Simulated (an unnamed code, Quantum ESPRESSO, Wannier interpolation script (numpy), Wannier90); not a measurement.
# Cd: spin Hall conductivity from Wannier functions, part 2 of 2

Wanted: a Wannier model of Cd with spin–orbit coupling and its spin Hall conductivity.

unnamed code; PBE, plane waves, spinors with spin–orbit coupling; Wannier interpolation.

So far. Step 2 (The state with spin–orbit coupling): The run, held to time reversal, converged; its Fermi energy lies at 14.70 eV on this program's zero. Step 3 (The Wannier set): The run wrote the overlaps, projections and energies for the next step.

**5. A changed input**

Level of this step: Wannier interpolation of PBE plane-wave DFT on spinors with spin-orbit coupling, PAW potentials; rigid bands, intrinsic parts (Wannier interpolation script (numpy)).

One choice of the model is changed to see whether the results hang on it: a narrow outer window.

berry.in

```
seed = w
model = projections
fermi_energy = 14.70318
temperature = 300
threads = 2
electrons = 24
meshes = 25 25 15  50 50 30
reduce_mesh = true
frozen_window = 4.47 17.70
subspace_iterations = 15
spread_steps = 150
start = atomic
broadening = 0.2
outer_window = 4.47 30.34
bands_file = bands.tsv
path = 0 0 0  0.5 0 0  0.33333333 0.33333333 0  0 0 0  0 0 0.5  0.5 0 0.5
check_window = 1.5
```

On the command line:

```bash
$ python berry.py berry.in
```

Log:

```text
Wannier interpolation of Berry-phase quantities

 bands 92, functions 36, k-points 75 (5 5 3), neighbours 8
 states in the outer window: 36 to 44; frozen: 24 to 28
 subspace: Omega_I = 37.7107 A^2 after 15 iterations; least singular value of the projections 8.09e-13; spread descent 150 steps; share on the trial orbitals 0.9906
 total spread 60.9020 A^2
   n      centre (A)                     spread (A^2)
   1    0.0040    1.4624    1.4041     2.0383
   2    0.0072    1.5072    1.4038     2.0675
   3    1.4918    1.0531    4.2157     2.0768
   4    1.4794    1.1239    4.2135     2.0372
   5    0.0000    1.7209    1.4043     3.0470
   6    0.0001    1.7211    1.4050     3.0443
[...]
sums are averaged over 48 operations of the point group (24 with time reversal)
 Fermi level of the model for 24 electrons at 300 K: 14.7040 eV (+1 meV from the typed one)

 bands on the path within 1.5 eV of the Fermi level: miss against the run's own, r.m.s. 105.6 meV, largest 594 meV (239 levels)
 model ready after 22 s

 anomalous Hall conductivity at the Fermi level (S/cm)
   mesh            T = 0: yz          zx          xy    |  T: yz          zx          xy       seconds   points summed
   25   25   15          0.0         0.0         0.0  |         0.0         0.0         0.0      14.2      9375
   50   50   30          0.0         0.0         0.0  |         0.0         0.0         0.0       9.5      6300
 mesh 25 25 15: spin Hall z:xy x:yz y:zx      60.8     -80.9      82.2; orbital    -181.4     530.3    -949.9; Nernst   0.000   0.000   0.000
 mesh 50 50 30: spin Hall z:xy x:yz y:zx     -42.0     -47.3       0.6; orbital     -62.1     556.9   -1041.8; Nernst   0.000   0.000   0.000
 largest part removed by the averaging on the shifted mesh 25 25 15 (noise of model and mesh): ahc 261, shc 239, ohc 134

 at the Fermi level, T = 300 K: states below 23.990, density of states 0.551 /eV a cell
[...]
plasma energies xx yy zz (eV):    8.000    8.000    8.484
[...]
spin Hall conductivity ((hbar/e) S/cm); rows current, columns field
   x         0.0        0.0        0.0
             0.0        0.0      -47.3
             0.0       -0.6        0.0
   y         0.0        0.0       47.3
             0.0        0.0        0.0
             0.6        0.0        0.0
   z         0.0      -42.0        0.0
            42.0        0.0        0.0
             0.0        0.0        0.0
 orbital (atom-centred) Hall conductivity ((hbar/e) S/cm); rows current, columns field
   x         0.0        0.0        0.0
             0.0        0.0      556.9
             0.0     1041.8        0.0
   y         0.0        0.0     -556.9
             0.0        0.0        0.0
         -1041.8        0.0        0.0
   z         0.0      -62.1        0.0
            62.1        0.0        0.0
             0.0        0.0        0.0
[...]
done after 45 s
```

Run time: 46 s. Hardware: 2 threads of Arm Neoverse V1, shared host; peak memory 0.43 GiB.

Read from the output:

```
gauge-invariant spread                             : 37.71 Å²
miss along the path near the Fermi energy, r.m.s.  : 0.1056 eV
miss along the path near the Fermi energy, largest : 0.5939 eV
total spread                                       : 60.90 Å²
```

The miss along the path goes from 130 to 106 meV r.m.s. That is beyond the limits, so its sums don't count.

**6. A changed input**

The frozen window is ended under the Fermi energy on purpose, to show what it protects.

berry.in, as its differences from that of step 5:

```diff
@@ -8,3 +8,3 @@
 reduce_mesh = true
-frozen_window = 4.47 17.70
+outer_window = 4.47 44.36
 subspace_iterations = 15
@@ -13,3 +13,3 @@
 broadening = 0.2
-outer_window = 4.47 30.34
+frozen_window = 4.47 13.20
 bands_file = bands.tsv
```

On the command line:

```bash
$ python berry.py berry.in
```

Log:

```text
Wannier interpolation of Berry-phase quantities

 bands 92, functions 36, k-points 75 (5 5 3), neighbours 8
 states in the outer window: 64 to 74; frozen: 20 to 26
 subspace: Omega_I = 25.3333 A^2 after 15 iterations; least singular value of the projections 1.54e-01; spread descent 150 steps; share on the trial orbitals 0.9885
 total spread 32.8149 A^2
   n      centre (A)                     spread (A^2)
   1   -0.2571    2.1355    1.8110     1.0633
   2   -0.2372    2.1425    1.8247     1.0643
   3    1.6929    0.4363    3.7736     1.0531
   4    1.2071    0.4383    4.6073     1.0684
   5   -0.1268    2.1401    0.9368     1.0526
   6   -0.1346    2.1382    0.9389     1.0598
[...]
sums are averaged over 48 operations of the point group (24 with time reversal)
 Fermi level of the model for 24 electrons at 300 K: 15.2190 eV (+516 meV from the typed one)

 bands on the path within 1.5 eV of the Fermi level: miss against the run's own, r.m.s. 564.0 meV, largest 1438 meV (202 levels)
 model ready after 23 s

 anomalous Hall conductivity at the Fermi level (S/cm)
   mesh            T = 0: yz          zx          xy    |  T: yz          zx          xy       seconds   points summed
   25   25   15          0.0         0.0         0.0  |         0.0         0.0         0.0      13.8      9375
   50   50   30          0.0         0.0         0.0  |         0.0         0.0         0.0       9.7      6300
 mesh 25 25 15: spin Hall z:xy x:yz y:zx      89.7      -1.5      -1.1; orbital    -592.8     193.2   -1783.3; Nernst   0.000   0.000   0.000
 mesh 50 50 30: spin Hall z:xy x:yz y:zx      62.0       4.7      -0.9; orbital    -613.5     191.9   -1768.6; Nernst   0.000   0.000   0.000
 largest part removed by the averaging on the shifted mesh 25 25 15 (noise of model and mesh): ahc 2, shc 8, ohc 78

 at the Fermi level, T = 300 K: states below 23.998, density of states 0.366 /eV a cell
[...]
plasma energies xx yy zz (eV):    8.037    8.037    8.857
[...]
spin Hall conductivity ((hbar/e) S/cm); rows current, columns field
   x         0.0        0.0        0.0
             0.0        0.0        4.7
             0.0        0.9        0.0
   y         0.0        0.0       -4.7
             0.0        0.0        0.0
            -0.9        0.0        0.0
   z         0.0       62.0        0.0
           -62.0        0.0        0.0
             0.0        0.0        0.0
 orbital (atom-centred) Hall conductivity ((hbar/e) S/cm); rows current, columns field
   x         0.0        0.0        0.0
             0.0        0.0      191.9
             0.0     1768.6        0.0
   y         0.0        0.0     -191.9
             0.0        0.0        0.0
         -1768.6        0.0        0.0
   z         0.0     -613.5        0.0
           613.5        0.0        0.0
             0.0        0.0        0.0
[...]
done after 46 s
```

Run time: 47 s. Hardware: 2 threads; peak memory 0.43 GiB.

Read from the output:

```yaml
gauge_invariant_spread: 25.33 Å²
miss_along_the_path_near_the_fermi_energy_r_m_s: 0.5640 eV
miss_along_the_path_near_the_fermi_energy_largest: 1.438 eV
total_spread: 32.81 Å²
```

The miss along the path goes from 130 to 564 meV r.m.s. This model isn't held to the run's states at the Fermi energy, so its sums don't count.

**7. Summary of results**

```yaml
hall_conductivities: none obtained
```

What this shows: No Hall value is taken from this chain: the model missed its limits, as told above.

[Logs and program files are shortened in this print: banners, set-up blocks, solver, clock and traceback lines can be left out without a mark of their own.]

[Logs are printed without paths, hosts, clocks, repeated set-up lines and the standing remarks that a program may print on its own settings, such as how far it seeks lower states.]

[Hosts, paths, dates, database ids (printed as entryN), source tags and the programs' standing remarks are cut or masked in the printed files.]

[Where a cell is said to come from a database of computed structures, the database is the Materials Project.]

[Lattice constants of own cells that a recipe calls measured were typed without a cited source.]

[This study's Quantum ESPRESSO runs used version 7.5.]
